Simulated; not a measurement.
# The hydrogen on a lattice site H_F in KF (Fm-3m) at charge +1, part 2 of 2

Wanted: the geometry of H_F at charge +1 in KF (Fm-3m), and the states that it brings. We take a cell of 54 host atoms with 1 F taken out and 1 H put in.

Plane-wave PAW DFT, PBEsol; relaxation and single points of a defect supercell at fixed charge in a uniform background.

So far: The structure; Geometry, PBEsol.

### Step 3. Single point

Level of this step: plane-wave PAW DFT, PBEsol; single point of a charged defect supercell on the structure relaxed with PBEsol; PAW set soft_1.

The relaxed structure is kept and the sampling changed to a 2×2×2 shifted mesh. This run also reports how far each state near the gap is spread, and the spin density at the nuclei.

The sampling is now a 2×2×2 shifted mesh.

Contents of qp1_M1.point/input.yaml:

```yaml
crystal:
  checkpoint: "../qp1_M1.relax.run"
  host: checkpoint
total_charge: 1
basis:
  ecutwfc: 420
  xc_grid: 2
hamiltonian:
  xc: pbesol
  pseudopotentials: { kind: paw, paw: { folder: soft_1 }, xc_functional: pbe }
kpoints:
  mp_grid: { grid: [2, 2, 2], shift: [0.5, 0.5, 0.5] }
magnetization:
  spin_polarized: true
  initial_magnetization: 1
  spin_locking: { lock_magnetization: hard }
scf:
  occupations: { method: fermi_dirac, width: 0.01 }
  max_iter: 100
output:
  forces: true
  eigenvalues: true
  charged_corrections:
    epsilon: 2.02
    static_epsilon: 6.21
    defect_position: [0.5, 0.5, 0.5]
  eigenstates: { localisation: true }
  populations: true
  efg: {}
checkpoint:
  read: "../qp1_M1.relax.run"
  write: "../qp1_M1.point.run"
  compress: false
  write_wavefunctions: false
  write_every: 100000
```

Run with:

```
$ dft run input.yaml --threads 4 --pin off --max-ram 7536MiB --backend cpu --events-out ev --progress --plain --runs-dir out
```

Numbers of over 12 decimals in the logs are rounded to 6 here.

The log of the run:

```text
[...]
crystal.checkpoint: the structure is that of <dir>, a `relax` run, at its step 4: its result, under pbesol at a charge of 1 e; 54 atoms read, 0 with a starting moment; crystal.structure_sha256 for this input is
[...]
Crystal: 54 atoms, lattice volume = 1009.949 Å³
Basis set: ecut = 420 eV, 19795 PW (Γ), exchange–correlation on 160×160×160 points (8 copies of the dense FFT grid, shifted against one another)
Bands: 267, of which v1, the nominal top of the filled ones, is band 213 counted from 1 (212 counted from 0)
Symmetry: 1 space group operations
[...]
k-points: 4 of 8 (time reversal used)
[...]
Stability of the state it starts from, as read at its close in the collinear treatment: not read negative (Ritz values of 1 − χ₀K, real part plus size of imaginary part, from 0.84 to 1.1, by its mixing steps under no symmetry); [...]
Starting moments: Σ|m| = 1 μB on 54 of 54 sites; this step starts from the density that it was given
[...]
iter 1 solved again at ethr=3.13e-9 eV; its pass at ethr=3.10e-3 eV (dr2=1.33e-5 eV) is discarded
[...]
SCF iter   5: F=-61831.994257 eV  HF=-61831.994257 eV  |F-HF|=1.00e-8  |Δ(HF+E_count)|=   5.19e-7  Δρ=6.90e-7 (↑6.54e-7 ↓6.90e-7)  dr2=1.32e-8  dr2_m=3.61e-10  M=1.000 μB ∫|m|=1.023 μB  ethr=2.35e-11  ⟨swp⟩=9.2  Hψ=9574  notcnv=0
SCF 1 converged in 5 iterations: F = -61831.994257 eV  dr2 = 1.32e-8
[...]
SCF converged after 5 iterations
Magnetization: 1.0000 μB (213.0000 up, 212.0000 down)
Absolute magnetization: 1.0228 μB (∫|ρ↑−ρ↓|, with the PAW one-centre terms)
[...]
Per-site moments (μB) at R_I (Å): [(0.000135491, 1.081410), (1.860855203214785e-5, 1.091864), (9.22071004492615e-6, 1.092006), [... 51 left out ...]
Free energy (F): -61831.994257 eV
[...]
Internal energy: -61831.994257 eV  (E = F + TS)
E sigma→0 (E₀):  -61831.994257 eV
Fermi energy:    2.589507 (↑ 4.711796, ↓ 2.586193) eV
[...]
--- Forces (eV/Å), atoms counted from 1 ---
  atom   1  K      0.00003106    -0.00054910     0.00041908
  atom   2  F      0.00053118     0.00069120     0.00076881
  [... 7 atoms left out ...]
  atom  10  F     -0.00009506    -0.00028216    -0.00122586
  [... 11 atoms left out ...]
  atom  22  F     -0.00223828     0.00052156    -0.00083963
  [... 1 atom left out ...]
  atom  24  F     -0.00054329     0.00122928    -0.00162945
  [... 3 atoms left out ...]
  atom  28  H     -0.00318929     0.00068954     0.00028724
  atom  29  K     -0.00029272    -0.00060060     0.00201846
  [... 3 atoms left out ...]
  atom  33  K     -0.00071575     0.00051324    -0.00025680
  [... 1 atom left out ...]
  atom  35  K     -0.00007211     0.00175460    -0.00037293
  [... 9 atoms left out ...]
  atom  45  K      0.00223438     0.00083788     0.00088600
  [... 1 atom left out ...]
  atom  47  K      0.00087891    -0.00041702     0.00074204
  [... 3 atoms left out ...]
  atom  51  K      0.00034061    -0.00023429    -0.00121059
  [... 3 atoms left out ...]
  max |Σ_I F_I| component: 3.83e-6 eV/Å
--- PAW observables at the nuclei: V_zz in 10²¹ V/m², potentials from the cell's mean, atoms counted from 1 ---
  [... 18 lines on atoms farther from the defect left out ...]
  atom  10  F  V_zz =    +0.452764   η = 0.5495   by run symmetry: allowed
            electrostatic potential = -736.139568 V   contact ρ = 3116.038057 e/Å³   contact ρ_s (e/Å³): all electrons +0.001442, valence +0.005355
  [... 22 lines on atoms farther from the defect left out ...]
  atom  22  F  V_zz =    +0.450218   η = 0.5432   by run symmetry: allowed
[...]
atom  24  F  V_zz =    +0.450464   η = 0.5457   by run symmetry: allowed
[...]
atom  28  H  V_zz =    +0.000164   η = 0.5637   by run symmetry: allowed
[...]
atom  29  K  V_zz =    +2.460633   η = 0.0017   by run symmetry: allowed
[...]
atom  33  K  V_zz =    +2.462793   η = 0.0007   by run symmetry: allowed
[...]
atom  35  K  V_zz =    +2.459207   η = 0.0021   by run symmetry: allowed
[...]
atom  45  K  V_zz =    +2.467488   η = 0.0039   by run symmetry: allowed
[...]
atom  47  K  V_zz =    +2.469097   η = 0.0023   by run symmetry: allowed
[...]
atom  51  K  V_zz =    +2.463385   η = 0.0031   by run symmetry: allowed
[...]
--- Charged-cell corrections in eV (Makov–Payne, q = +1.000 e, ε = 2.020 of the electrons, 6.210 with the ions) ---
[...]
E_corr1          = +1.026070  (monopole, q²α_M/2εL)
  F Makov-Payne    = n/a  (the rows are of the electrons' constant alone; dft place-levels tells what screens the charge)
[...]
--- Band table (eV; the first three rows and the last of 8) ---
[...]
[... further k-points left out ...]
--- Löwdin populations: 54 sites ---
  site symbol       q [e]    m [muB]
     0      K      8.1411     0.0001
     1      F      7.7719     0.0000
  [... 7 atoms left out ...]
     9      F      7.7705     0.0023
  [... 11 atoms left out ...]
    21      F      7.7705     0.0022
  [... 1 atom left out ...]
    23      F      7.7705     0.0022
  [... 3 atoms left out ...]
    27      H      0.9561     0.9053
    28      K      8.1420     0.0089
  [... 3 atoms left out ...]
    32      K      8.1421     0.0089
  [... 1 atom left out ...]
    34      K      8.1421     0.0090
  [... 9 atoms left out ...]
    44      K      8.1420     0.0088
  [... 1 atom left out ...]
    46      K      8.1420     0.0089
  [... 3 atoms left out ...]
    50      K      8.1420     0.0089
  [... 3 atoms left out ...]
  spilling = 0.005143 (of n_electrons = 425.000000)
```

Wall time 2.5 min (4 threads of Intel Xeon Platinum 8259CL at 2.50GHz (Skylake/Cascade Lake), shared host); peak memory 5.2 GiB; 9 min of CPU time.

Under PBEsol at a 2×2×2 shifted mesh the largest force component on this structure is 0.00 eV/Å.

States next to the filling edge at the first k-point, on the run's own zero (eigenstates.tsv). The participation number counts the atoms that a state is spread over, of 54; bands count from 0.

```tsv
spin	band	energy (eV)	occupation	participation	largest share on	share
down	206	1.474	1.00	12.1	F2	0.14
down	207	1.474	1.00	12.0	F2	0.14
down	208	1.475	1.00	14.2	F2	0.11
down	209	1.477	1.00	12.0	F8	0.11
down	210	1.508	1.00	15.1	F52	0.10
down	211	1.508	1.00	15.1	F48	0.10
down	212	3.660	0.00	1.5	H28	0.80
down	213	7.984	0.00	53.2	H28	0.02
down	214	9.045	0.00	33.2	H28	0.11
down	215	9.233	0.00	13.7	H28	0.21
down	216	9.234	0.00	13.7	H28	0.21
up	207	1.473	1.00	11.9	F2	0.14
up	208	1.473	1.00	11.9	F2	0.14
up	209	1.475	1.00	14.1	F2	0.11
up	210	1.477	1.00	11.9	F8	0.11
up	211	1.507	1.00	15.0	F52	0.10
up	212	1.507	1.00	15.0	F48	0.10
up	213	7.903	0.00	53.5	H28	0.03
up	214	8.789	0.00	13.0	H28	0.24
up	215	8.853	0.00	7.9	H28	0.31
up	216	8.854	0.00	7.9	H28	0.31
up	217	9.485	0.00	41.3	H28	0.09
```

Under PBEsol at the first k-point of a 2×2×2 shifted mesh, the highest filled state is spin down, spread over 15 of 54 atoms, and the lowest empty one, 2.15 eV above it, is spin down, spread over 2 of 54 atoms.

Löwdin populations of the atoms near the centre, and their excess over far atoms of the same element, which can also hold differences between inequivalent host sites (the log counts sites from 0):

```tsv
atom	distance from the centre (Å)	electrons	excess
H28	0.01	0.956	-
K29	2.85	8.142	0.002
K45	2.86	8.142	0.001
K47	2.86	8.142	0.002
K33	2.86	8.142	0.002
K35	2.86	8.142	0.002
K51	2.86	8.142	0.002
F22	3.68	7.771	-0.001
```

The largest moments in the atoms' spheres: H28 0.84, K35 0.00, K33 0.00, K29 0.00, K51 0.00, K47 0.00 μB.

Isotropic hyperfine couplings from the contact spin densities (Fermi contact term with core polarisation, no dipolar part), the largest:

```tsv
atom	isotope	distance from the centre (Å)	contact spin density (e/Å³)	A (MHz)
H28	1H	0.01	2.11	1396.6
F18	19F	5.34	0.00244	1.5
F14	19F	5.34	0.00239	1.5
F6	19F	5.34	0.00238	1.5
F50	19F	5.35	0.00236	1.5
F42	19F	5.34	0.00236	1.5
F38	19F	5.34	0.00230	1.4
K35	39K	2.86	0.0421	1.3
K33	39K	2.86	0.0409	1.3
K29	39K	2.85	0.0406	1.3
```

From the caveats of place-levels on the PBEsol run of this state at a 2×2×2 shifted mesh, each cut to its opening words:

- charge +1 (1 μB): its alignment with the host at atomic sites is doubtful: the cell is too small to show whether the defect's potential has decayed: take a larger one
- charge +1 (1 μB): flagged: stability check not made

### Step 4. What came out

```
charge                                                                 : +1
total moment                                                           : 1.00 μB, locked in the input
energy gained in the first finished relaxation of this state as set up : 0.86 eV, from the randomly displaced start
largest displacement from the ideal sites                              : 0.20 Å
neighbours of H28                                                      : K 2.85, K 2.85, K 2.86, K 2.86, K 2.86, K 2.87 Å
correction by place-levels, image charge and alignment (PBEsol)        : 0.28 eV
move of H28 off its site                                               : 0.01 Å
highest filled state at the first k-point                              : spin down, spread over 15 of 54 atoms
lowest empty state at the first k-point                                : 2.15 eV above it, spin down, spread over 2 of 54 atoms
largest moment in an atom's sphere                                     : 0.84 μB on H28
largest contact hyperfine coupling                                     : 1397 MHz (1H, H28)
```

**Reading.** At charge +1 the cell relaxes by 0.86 eV from its start (a figure that depends in part on that start) in its first finished relaxation; after the last one (PBEsol) atoms stand up to 0.20 Å from the ideal sites; at the first k-point the highest filled state is spread over 15 of 54 atoms and the lowest empty one lies 2.15 eV above it. place-levels (PBEsol) holds charge +1 at 1 μB, and puts (+1/0) at 1.30 eV above the valence top, with a gap of 6.15 eV. The energy fell by 0.865 eV from the randomly displaced start; against the sites as typed, K29 ends farthest off, by 0.20 Å, once the mean shift is taken out. Against a neutral run at the same places, place-levels reads the difference in charge as narrow (0.62 Å where it is widest against the cell, wide from 1.59 Å); the carrier so read can be that of either run. Limits: PBEsol makes the gap too small and tends to spread out bound carriers.

[Logs are printed without paths, hosts, clocks, repeated set-up lines and the standing remarks that a program may print on its own settings, such as how far it seeks lower states.]

[Hosts, paths, dates, database ids (printed as entryN), source tags and the programs' standing remarks are cut or masked in the printed files.]

[A defect's name tells the site on which it was built; relaxed atoms can leave that site.]

[For some hosts the program warned that the k-mesh of the response run may be too coarse for force constants and the static dielectric constant; such warnings are not shown here.]
